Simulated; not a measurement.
# Bands by layer and vacuum level of monolayer T-GeI2, strain -2 %, part 2 of 2

Aim: the bands that angle-resolved photoemission would see on monolayer T-GeI2, strain -2 %, and the vacuum level. Spin–orbit coupling is left out of the bands unless a step names it.

DFT, PBEsol, plane-wave PAW, scalar-relativistic; PAW set soft_1.

So far, gap on the k-mesh (eV): step 2 (relaxing the atoms) 2.22.

### Step 3. Bands by layer (continued)

A(k,E), top over k along the path and E. Zero: valence-band maximum.

Ten even steps from '_' (0.00 eV⁻¹) to '@' (1.54 eV⁻¹), each cell a mean:
```
::::::----::....__________________........__....____..::::::
----::....::::::::..__________..::::::----==----==++==------
__..........::::--::--::::::--::......::::::::::::........__
__________________....::::::........________________________
____________________________________________________________
____________________________________________________________
____________________________________________________________
____________________________________________________________
______....::::::::::::......::::::::..______________________
------::::..______....--==--::::..::::::..________..::------
....________....==++**%%@@%%++--------==++======--::........
..::::------==++--::====::--++++--::..::::------====::::....
++==------==------++==::::::--==++++====------------==++++++
__....::----::::==--..........------::::::::::--::..________
____..::....::==..______________..::::::::::::::--==--..____
----::::::----..__________________..::..__________..::==----
++==----::..__________________________::..____________::==++
________________________________________..::::::::::::....__
____________________________________________________________
____________________________________________________________
____________________________________________________________
____________________________________________________________
```
Columns: k along the path (Å⁻¹) from 0 to 2.45; rows upwards: E (eV) from -6.57 to 4.00.

A(k,E), middle over k along the path and E. Zero: valence-band maximum.

Ten even steps from '0' (0.00 eV⁻¹) to '9' (1.15 eV⁻¹), each cell a mean:
```
234443211000000012222222112322
874335543311111356788888999788
234555679999999854433322322322
000011112355555432100000000000
000000000000110000000000000000
000000000000000000000000000000
000000000000000000000000000000
000000000000000000000000000000
000011111111011121000000000000
111110000001320001210000001111
000000001113431000012222210000
001101111122122211001111100000
211001111321012223321111111112
000011113200000221112222200000
001111231000000011111222342100
122334310000000001200000012321
544221000000000000021000000245
000000000000000000001111111100
000000000000000000000000000000
000000000000000000000000000000
000000000000000000000000000000
000000000000000000000000000000
```
Columns: k along the path (Å⁻¹) from 0 to 2.45; rows upwards: E (eV) from -6.57 to 4.00.

Peaks of A(k,E) at the labelled points: for each region the eleven nearest the zero at most, each over 6 % of that point's highest, and the highest may be left out; weight and spread sum the levels within three half widths or 0.3 eV, so near peaks share levels. Peaks of the spectral function, the first 40 of 52 rows:

| point | weight on | E (eV) | A (1/eV) | weight near the peak | rms spread of levels (eV) |
| --- | --- | --- | --- | --- | --- |
| K | total | -3.87 | 5.17 | 3 | 0.087 |
| K | total | -1.91 | 4.311 | 2 | 0 |
| K | total | -0.65 | 2.194 | 1 | 0 |
| K | total | 3.27 | 4.347 | 2 | 0 |
| K | total | 3.97 | 2.309 | 1 | 0 |
| K | top | -3.87 | 1.335 | 0.802 | 0.09 |
| K | top | -1.91 | 1.418 | 0.658 | 0 |
| K | top | -0.65 | 0.801 | 0.367 | 0 |
| K | top | 3.27 | 0.908 | 0.416 | 0 |
| K | top | 3.97 | 0.538 | 0.235 | 0 |
| K | middle | -3.89 | 1.049 | 0.527 | 0.057 |
| K | middle | -1.91 | 0.415 | 0.19 | 0 |
| K | middle | -0.65 | 0.331 | 0.151 | 0 |
| K | middle | 3.27 | 1.673 | 0.782 | 0 |
| K | middle | 3.95 | 0.377 | 0.142 | 0 |
| Γ | total | -2.25 | 2.263 | 1 | 0 |
| Γ | total | -1.11 | 5.609 | 4 | 0.125 |
| Γ | total | -0.91 | 5.729 | 5 | 0.233 |
| Γ | total | -0.51 | 2.966 | 3 | 0.181 |
| Γ | total | 2.23 | 2.538 | 1 | 0 |
| Γ | total | 2.71 | 4.473 | 2 | 0 |
| Γ | top | -2.25 | 0.666 | 0.294 | 0 |
| Γ | top | -1.11 | 1.747 | 1.308 | 0.125 |
| Γ | top | -0.91 | 1.912 | 1.523 | 0.209 |
| Γ | top | 2.23 | 0.431 | 0.173 | 0 |
| Γ | top | 2.71 | 0.625 | 0.273 | 0 |
| Γ | middle | -2.25 | 0.212 | 0.092 | 0 |
| Γ | middle | -1.13 | 0.658 | 0.377 | 0.114 |
| Γ | middle | -0.51 | 0.51 | 0.32 | 0.184 |
| Γ | middle | 2.25 | 0.54 | 0.167 | 0 |
| Γ | middle | 2.71 | 2.052 | 0.951 | 0 |
| M | total | -4.55 | 2.174 | 1 | 0 |
| M | total | -3.07 | 2.363 | 1 | 0 |
| M | total | -2.53 | 2.495 | 1 | 0 |
| M | total | -1.97 | 2.494 | 1 | 0 |
| M | total | -1.25 | 4.181 | 2 | 0.034 |
| M | total | 2.75 | 2.387 | 1 | 0 |
| M | total | 3.37 | 3.671 | 2 | 0.069 |
| M | top | -4.55 | 0.588 | 0.27 | 0 |
| M | top | -3.07 | 0.634 | 0.267 | 0 |

The DOS has structure finer than the step of the table below, so its rows give means over 1 eV, whole bins alone (the curve runs from -26.1 to 6.85 eV). Peaks (eV: height): total -24.2: 41.8, -12.1: 6.84, -1.8: 5.88, 3.5: 8.62; I 5p -3.3: 3.19, -3.0: 3.70, -1.8: 5.56, -0.8: 2.91; I 5s -13.1: 1.13, -12.1: 6.35; Ge 4p -4.2: 1.04, -3.3: 1.39, 3.0: 3.10, 3.5: 4.91; Ge 4s -7.7: 2.63, -7.4: 1.41, -0.5: 0.608, 0.0: 0.458.

DOS against E, zero at the valence-band maximum; means over each step; values in states/eV/cell:

| E (eV) | total | I 5p | I 5s | Ge 4p | Ge 4s | Ge 3d |
| --- | --- | --- | --- | --- | --- | --- |
| -25 | 0.213 | 8.3e-5 | 3.0e-5 | 0 | 0 | 0.213 |
| -24 | 9.79 | 0.00352 | 0.00121 | 1.9e-4 | 6.4e-6 | 9.78 |
| -23 | 0 | 0 | 0 | 0 | 0 | 0 |
| -22 | 0 | 0 | 0 | 0 | 0 | 0 |
| -21 | 0 | 0 | 0 | 0 | 0 | 0 |
| -20 | 0 | 0 | 0 | 0 | 0 | 0 |
| -19 | 0 | 0 | 0 | 0 | 0 | 0 |
| -18 | 0 | 0 | 0 | 0 | 0 | 0 |
| -17 | 0 | 0 | 0 | 0 | 0 | 0 |
| -16 | 0 | 0 | 0 | 0 | 0 | 0 |
| -15 | 0 | 0 | 0 | 0 | 0 | 0 |
| -14 | 0.00293 | 5.2e-5 | 0.00230 | 0 | 5.7e-4 | 0 |
| -13 | 1.13 | 0.0226 | 0.907 | 0.0791 | 0.120 | 5.3e-5 |
| -12 | 2.87 | 0.0112 | 2.62 | 0.199 | 0.0341 | 0.00125 |
| -11 | 0 | 0 | 0 | 0 | 0 | 0 |
| -10 | 0 | 0 | 0 | 0 | 0 | 0 |
| -9 | 0 | 0 | 0 | 0 | 0 | 0 |
| -8 | 1.12 | 0.242 | 0.0570 | 1.4e-4 | 0.814 | 6.3e-5 |
| -7 | 0.882 | 0.192 | 0.135 | 4.1e-4 | 0.553 | 0 |
| -6 | 0 | 0 | 0 | 0 | 0 | 0 |
| -5 | 0.120 | 0.0744 | 0.00179 | 0.0436 | 0 | 0 |
| -4 | 1.52 | 0.983 | 0.0270 | 0.502 | 0.00180 | 1.8e-4 |
| -3 | 2.79 | 1.97 | 0.0470 | 0.720 | 0.0273 | 3.9e-4 |
| -2 | 4.23 | 3.77 | 0.0243 | 0.372 | 0.0354 | 0.00206 |
| -1 | 2.48 | 2.16 | 0.00279 | 0.0557 | 0.223 | 9.8e-4 |
| 0 | 0.858 | 0.668 | 0.00104 | 0.00774 | 0.171 | 6.9e-5 |
| 1 | 0 | 0 | 0 | 0 | 0 | 0 |
| 2 | 0.235 | 0.0369 | 0.0170 | 0.170 | 3.2e-4 | 0 |
| 3 | 4.25 | 1.21 | 0.109 | 2.61 | 0.00272 | 0 |
| 4 | 1.58 | 0.491 | 0.0329 | 0.863 | 2.3e-4 | 0 |
| 5 | 1.60 | 0.0124 | 5.0e-4 | 0.00997 | 6.2e-4 | 0 |
| 6 | 2.31 | 0.0107 | 9.6e-4 | 0.0226 | 2.9e-4 | 0 |

Simulated valence spectra by photon energy, shown to 13 eV, since a deeper line would dwarf them at some energies; the 100 % can be that line's tail at the edge; this run's widths, added to any smearing of the DOS itself: Gaussian 0.1 eV, Lorentzian 0.2 eV plus 0.03 an eV of depth. Table of intensity by binding energy, zero at the valence-band maximum; values in % of the maximum within 13 eV:

| binding energy (eV) | 21.2 eV | 40.8 eV | 1486.7 eV | 9251.7 eV |
| --- | --- | --- | --- | --- |
| -1.0 | 1.57 | 1.70 | 1.94 | 1.21 |
| -0.5 | 3.41 | 3.68 | 4.11 | 2.65 |
| 0.0 | 25.2 | 27.6 | 30.7 | 20.5 |
| 0.5 | 37.2 | 40.2 | 44.1 | 29.3 |
| 1.0 | 50.7 | 52.1 | 53.6 | 34.1 |
| 1.5 | 68.1 | 68.2 | 68.1 | 42.2 |
| 2.0 | 90.7 | 90.7 | 91.3 | 56.6 |
| 2.5 | 44.1 | 43.5 | 45.3 | 27.0 |
| 3.0 | 56.1 | 55.2 | 58.4 | 34.6 |
| 3.5 | 40.3 | 39.5 | 42.4 | 24.8 |
| 4.0 | 29.5 | 28.8 | 31.3 | 18.1 |
| 4.5 | 17.3 | 16.9 | 18.6 | 10.6 |
| 5.0 | 3.92 | 4.09 | 4.87 | 2.96 |
| 5.5 | 1.89 | 2.23 | 3.04 | 2.02 |
| 6.0 | 1.39 | 1.96 | 3.10 | 2.28 |
| 6.5 | 1.56 | 2.82 | 5.12 | 4.15 |
| 7.0 | 4.61 | 10.2 | 19.9 | 17.3 |
| 7.5 | 7.80 | 18.7 | 36.4 | 31.2 |
| 8.0 | 5.03 | 12.0 | 22.9 | 19.1 |
| 8.5 | 1.20 | 2.78 | 5.54 | 4.61 |
| 9.0 | 0.598 | 1.43 | 3.16 | 2.67 |
| 9.5 | 0.398 | 1.08 | 2.74 | 2.43 |
| 10.0 | 0.299 | 1.04 | 3.03 | 2.87 |
| 10.5 | 0.239 | 1.21 | 4.09 | 4.17 |
| 11.0 | 0.199 | 1.83 | 6.99 | 7.62 |
| 11.5 | - | 4.23 | 17.7 | 20.4 |
| 12.0 | - | 15.7 | 68.6 | 81.0 |
| 12.5 | - | 15.5 | 65.4 | 76.2 |

Maxima picked by a test of local sharpness, so broad peaks and shoulders can be missing; peaks within 0.45 eV of a curve's cut are left out. Valence peaks, by row:

| photon energy (eV) | binding energy (eV) | height (% of the maximum within 13 eV) | main shell | its share (%) |
| --- | --- | --- | --- | --- |
| 21.2 | 7.721 | 8.326 | I 5p | 99.26 |
| 21.2 | 4.171 | 31.36 | I 5p | 84.21 |
| 21.2 | 3.071 | 59.45 | I 5p | 88.74 |
| 21.2 | 1.821 | 100 | I 5p | 97.8 |
| 21.2 | 0.8711 | 52.52 | I 5p | 98.8 |
| 21.2 | 0.07115 | 28.5 | I 5p | 99.23 |
| 40.8 | 24.27 | 113.6 | Ge 3d | 99.91 |
| 40.8 | 12.22 | 19.63 | I 5s | 86.24 |
| 40.8 | 7.721 | 20.07 | Ge 4s | 54.49 |
| 40.8 | 4.171 | 30.54 | I 5p | 86.23 |
| 40.8 | 3.071 | 58.46 | I 5p | 90.01 |
| 40.8 | 1.821 | 100 | I 5p | 97.53 |
| 40.8 | 1.171 | 53.1 | I 5p | 96.67 |
| 40.8 | 0.8711 | 54.7 | I 5p | 94.6 |
| 40.8 | 0.07115 | 31.21 | I 5p | 90.36 |
| 1487 | 24.27 | 338.4 | Ge 3d | 99.94 |
| 1487 | 12.22 | 84.86 | I 5s | 94.45 |
| 1487 | 7.721 | 38.31 | Ge 4s | 68.77 |
| 1487 | 4.171 | 33.18 | I 5p | 77.35 |
| 1487 | 3.071 | 61.97 | I 5p | 82.75 |
| 1487 | 1.821 | 100 | I 5p | 95.06 |
| 1487 | 1.171 | 53.89 | I 5p | 92.85 |
| 1487 | 0.8211 | 57.61 | I 5p | 86.74 |
| 1487 | 0.07115 | 34.69 | I 5p | 79.24 |
| 9252 | 24.27 | 10.73 | Ge 3d | 98.37 |
| 9252 | 12.22 | 100 | I 5s | 97.95 |
| 9252 | 7.671 | 32.38 | Ge 4s | 69.97 |
| 9252 | 4.171 | 18.99 | I 5p | 84.52 |
| 9252 | 3.071 | 36.69 | I 5p | 87.41 |
| 9252 | 1.821 | 62.06 | I 5p | 95.79 |
| 9252 | 1.171 | 33.9 | I 5p | 92.31 |
| 9252 | 0.8211 | 37.36 | I 5p | 83.66 |
| 9252 | 0.6711 | 37.12 | I 5p | 78.69 |
| 9252 | 0.07115 | 23.21 | I 5p | 74.08 |

From the valence-band maximum. Planar mean, electrostatic potential against z:

| z (Å) | planar mean, electrostatic potential (eV) |
| --- | --- |
| 0 | 5.44 |
| 1 | 5.44 |
| 2 | 5.44 |
| 3 | 5.44 |
| 4 | 5.43 |
| 5 | 5.39 |
| 6 | 4.58 |
| 7 | -4.45 |
| 8 | -4.41 |
| 9 | -2.79 |
| 10 | -1.47 |
| 11 | -5.11 |
| 12 | 2.54 |
| 13 | 5.30 |
| 14 | 5.43 |
| 15 | 5.44 |
| 16 | 5.44 |
| 17 | 5.44 |
| 18 | 5.44 |

Shapes are the site's partial DOS without matrix elements, which overweights lines from ligand s bands. The intensity by emission energy less the core level's binding energy, zero at the valence-band maximum; read off at these points; values in % of the unpolarised maximum:

| emission energy less the core level's binding energy (eV) | Ge K-beta valence | Ge K-beta valence, E along x | Ge K-beta valence, E along y | Ge K-beta valence, E along z | Ge L3-N1 |
| --- | --- | --- | --- | --- | --- |
| -26.0 | 0.450 | 0.445 | 0.445 | 0.459 | 0.146 |
| -25.0 | 0.507 | 0.503 | 0.503 | 0.516 | 0.165 |
| -24.0 | 0.572 | 0.567 | 0.567 | 0.583 | 0.187 |
| -23.0 | 0.645 | 0.637 | 0.637 | 0.660 | 0.213 |
| -22.0 | 0.737 | 0.727 | 0.727 | 0.759 | 0.247 |
| -21.0 | 0.859 | 0.846 | 0.846 | 0.886 | 0.290 |
| -20.0 | 1.02 | 1.00 | 1.00 | 1.05 | 0.346 |
| -19.0 | 1.24 | 1.22 | 1.22 | 1.29 | 0.422 |
| -18.0 | 1.57 | 1.54 | 1.54 | 1.62 | 0.531 |
| -17.0 | 2.07 | 2.04 | 2.04 | 2.14 | 0.701 |
| -16.0 | 2.94 | 2.90 | 2.90 | 3.02 | 0.999 |
| -15.0 | 4.68 | 4.64 | 4.64 | 4.75 | 1.67 |
| -14.0 | 8.79 | 8.78 | 8.78 | 8.81 | 4.06 |
| -13.0 | 17.4 | 17.0 | 17.0 | 18.3 | 10.6 |
| -12.3 | 21.1 | 19.9 | 19.9 | 23.6 | 9.26 |
| -12.0 | 20.0 | 18.7 | 18.7 | 22.6 | 7.50 |
| -11.0 | 11.6 | 10.9 | 10.9 | 13.1 | 4.64 |
| -10.0 | 7.53 | 7.19 | 7.19 | 8.22 | 6.77 |
| -9.0 | 6.89 | 6.66 | 6.66 | 7.35 | 17.8 |
| -8.0 | 8.21 | 7.98 | 7.98 | 8.69 | 79.0 |
| -7.0 | 12.0 | 11.6 | 11.6 | 12.7 | 67.6 |
| -6.0 | 21.3 | 20.4 | 20.4 | 23.1 | 15.6 |
| -5.0 | 46.3 | 44.0 | 44.0 | 51.0 | 6.28 |
| -4.0 | 85.9 | 84.0 | 84.0 | 89.8 | 4.57 |
| -3.3 | 99.8 | 100 | 100 | 99.2 | 5.55 |
| -3.2 | 99.9 | 100 | 100 | 99.0 | 5.71 |
| -3.1 | 99.5 | 100 | 100 | 98.3 | 5.87 |
| -3.0 | 98.6 | 99.3 | 99.3 | 97.2 | 6.02 |
| -2.0 | 71.1 | 72.9 | 72.9 | 67.5 | 9.39 |
| -1.0 | 37.6 | 40.7 | 40.7 | 31.3 | 24.1 |
| 0.0 | 18.6 | 20.3 | 20.3 | 15.2 | 23.5 |
| 1.0 | 10.1 | 10.8 | 10.8 | 8.76 | 4.90 |

Window up to 6.9 eV. Shell moments, by row:

| element | shell | occupied states an atom | centre of occupied part (eV) | rms width of occupied part (eV) | centre up to the window's top (eV) | rms width up to the window's top (eV) |
| --- | --- | --- | --- | --- | --- | --- |
| I | 5s | 1.913 | -11.85 | 1.874 | -11.25 | 3.478 |
| I | 5p | 5.05 | -2.347 | 1.717 | -1.502 | 2.57 |
| Ge | 4s | 1.981 | -6.398 | 3.413 | -6.376 | 3.443 |
| Ge | 4p | 1.981 | -4.433 | 3.326 | 0.5527 | 4.166 |
| Ge | 3d | 10 | -24.27 | 0.4632 | -24.27 | 0.4674 |

The broadened DOS, unweighted empty DOS by E, zero at the valence-band maximum; read off at these points:

| E (eV) | broadened DOS, unweighted empty DOS (states/eV/cell) |
| --- | --- |
| -0.95 | 0 |
| -0.75 | 0 |
| -0.45 | 0 |
| -0.25 | 0 |
| -0.05 | 0 |
| 0.05 | 0 |
| 0.25 | 0 |
| 0.55 | 0 |
| 0.75 | 0 |
| 1.05 | 0 |
| 1.25 | 1.4e-5 |
| 1.55 | 0.00158 |
| 1.75 | 0.0157 |
| 2.05 | 0.179 |
| 2.25 | 0.554 |
| 2.55 | 1.81 |
| 2.75 | 2.98 |
| 3.05 | 4.25 |
| 3.25 | 5.27 |
| 3.45 | 5.78 |
| 3.55 | 5.24 |
| 3.75 | 2.97 |
| 4.05 | 0.579 |
| 4.25 | 0.277 |
| 4.55 | 0.479 |
| 4.75 | 0.752 |
| 5.05 | 1.45 |
| 5.25 | 2.31 |
| 5.45 | 2.76 |
| 5.55 | 2.57 |
| 5.75 | 1.90 |
| 6.05 | 2.26 |
| 6.25 | 2.77 |

Recipe: projected DOS times atomic cross section and asymmetry factor (unpolarised light, 90° from the beam), occupied states only, Fermi edge at 300 K, a Lorentzian width of 0.2 eV growing by 0.03 eV per eV of binding energy, and a resolution of 0.1 eV. Each atom is damped by exp[−depth/(λ cos θ)], θ = 0° from the normal, λ from the universal curve. Curves are cut 10 eV under the photon energy, above any shell that the free atom's threshold puts out of reach, or at the lower edge of the window: 11.1 eV at 21.2 eV, 26.2 eV at 40.8 eV, 26.2 eV at 1486.7 eV and 26.2 eV at 9251.7 eV. Matrix elements of the solid and inelastic losses aren't modelled, nor non-dipole terms, which matter above 3 keV.

Share of each shell in the spectrum's area (%), by photon energy:

| shell | 21.2 eV | 40.8 eV | 1486.7 eV | 9251.7 eV |
| --- | --- | --- | --- | --- |
| I 5s | 0.0 | 5.3 | 12.7 | 40.8 |
| I 5p | 94.0 | 51.3 | 25.3 | 41.6 |
| Ge 4s | 0.0 | 4.2 | 5.1 | 11.7 |
| Ge 4p | 6.0 | 2.9 | 2.3 | 1.4 |
| Ge 3d | 0.0 | 36.3 | 54.6 | 4.5 |

Cross sections used, in Mb an electron:

| shell | 21.2 eV | 40.8 eV | 1486.7 eV | 9251.7 eV |
| --- | --- | --- | --- | --- |
| I 5s | - | 0.050 | 9.6e-4 | 2.8e-5 |
| I 5p | 1.9 | 0.19 | 7.5e-4 | 1.2e-5 |
| Ge 4s | 0.0022 | 0.078 | 7.4e-4 | 1.6e-5 |
| Ge 4p | 0.73 | 0.064 | 3.6e-4 | 2.3e-6 |
| Ge 3d | - | 0.17 | 0.0019 | 1.7e-6 |

Regions along c: top from 10.5 to 15.0 Å, middle from 8.6 to 9.8 Å.

States with weight above 0.08 nearest the zero at K of the zone, within the window kept, -4.6 to 4.0 eV (levels that the program groups as degenerate share a row):

| E (eV) | weight, total | weight, top | weight, middle |
| --- | --- | --- | --- |
| -3.89 | 2.00 | 0.49 | 0.47 |
| -3.71 | 1.00 | 0.31 | 0.06 |
| -1.92 | 2.00 | 0.66 | 0.19 |
| -0.64 | 1.00 | 0.37 | 0.15 |
| 3.27 | 2.00 | 0.42 | 0.78 |
| 3.96 | 1.00 | 0.23 | 0.14 |

States with weight above 0.08 nearest the zero at Γ of the zone, within the window kept, -4.6 to 4.0 eV (levels that the program groups as degenerate share a row):

| E (eV) | weight, total | weight, top | weight, middle |
| --- | --- | --- | --- |
| -2.26 | 1.00 | 0.29 | 0.09 |
| -1.14 | 2.00 | 0.60 | 0.27 |
| -0.89 | 2.00 | 0.70 | 0.11 |
| -0.50 | 1.00 | 0.21 | 0.21 |
| 2.22 | 1.00 | 0.17 | 0.17 |
| 2.71 | 2.00 | 0.27 | 0.95 |

States with weight above 0.08 nearest the zero at M of the zone, within the window kept, -4.6 to 4.0 eV (levels that the program groups as degenerate share a row):

| E (eV) | weight, total | weight, top | weight, middle |
| --- | --- | --- | --- |
| -4.55 | 1.00 | 0.27 | 0.16 |
| -3.06 | 1.00 | 0.27 | 0.21 |
| -2.53 | 1.00 | 0.25 | 0.20 |
| -1.98 | 1.00 | 0.35 | 0.10 |
| -1.28 | 1.00 | 0.38 | 0.02 |
| -1.22 | 1.00 | 0.27 | 0.19 |
| 2.74 | 1.00 | 0.22 | 0.14 |
| 3.30 | 1.00 | 0.24 | 0.30 |
| 3.44 | 1.00 | 0.20 | 0.47 |

The largest force component on a free atom is 0.050 eV/Å, a little over the usual target of 0.03 eV/Å.

### Step 4. Outcome

```yaml
ionisation_potential: 5.44 eV
electron_affinity_kohn_sham: 3.27 eV
```

What this shows: The valence top of monolayer T-GeI2, strain -2 % lies 5.44 eV below the vacuum and the lowest empty level 3.27 eV. The gap on the path is indirect, from a point between K and Γ to Γ. At 21.2 eV the valence spectrum has its highest listed peaks within 10.7 eV at 0.1 eV (I 5p), 0.9 eV (I 5p), 1.8 eV (I 5p), 3.1 eV (I 5p) and 4.2 eV (I 5p). At 1486.7 eV the valence spectrum has its highest listed peaks within 13 eV at 0.8 eV (I 5p), 1.2 eV (I 5p), 1.8 eV (I 5p), 3.1 eV (I 5p) and 12.2 eV (I 5s), and the deeper Ge 3d line at 24.3 eV is higher still (without the spin–orbit splitting that a measurement shows). The shell named is the one with most of the intensity, cross sections included, not always the one with most states there. In the main run, from 1486.7 eV towards hard X-rays the I 5s share grows by 28 points, as its cross section falls more slowly with photon energy than those of the shells it gains on. The strain counts from the parent's lattice, not from this functional's own. Where the k-mesh misses a band edge that the path finds, ionisation potential and affinity are moved to the path's edges (step: bands). Semilocal functionals put filled localised shells such as Ge 3d too near the top of the filled states. Spin–orbit coupling is left out, which matters for the heavy atoms here. The affinity uses the Kohn–Sham gap, which is too small, so the true affinity is lower and the true ionisation potential usually higher.

Wall times of the underlying runs (GeI2, 3 atoms, k-mesh 6×6×1, cutoff 420 eV), all on 4 threads of Arm Neoverse V2, shared host:

| run | level | wall time |
| --- | --- | --- |
| relaxation of atoms | PBEsol+D3(BJ) | 2.8 s |
| SCF, states at listed k-points and DOS | PBEsol | 4.6 s |

[Logs are printed without paths, hosts, clocks, repeated set-up lines and the standing remarks that a program may print on its own settings, such as how far it seeks lower states.]

[Hosts, paths, dates, database ids (printed as entryN), source tags and the programs' standing remarks are cut or masked in the printed files.]

[Maps of the electrostatic potential energy from the program leave out the sawtooth potential of an applied field or a dipole correction, so their vacuum need not be flat; work functions include it.]
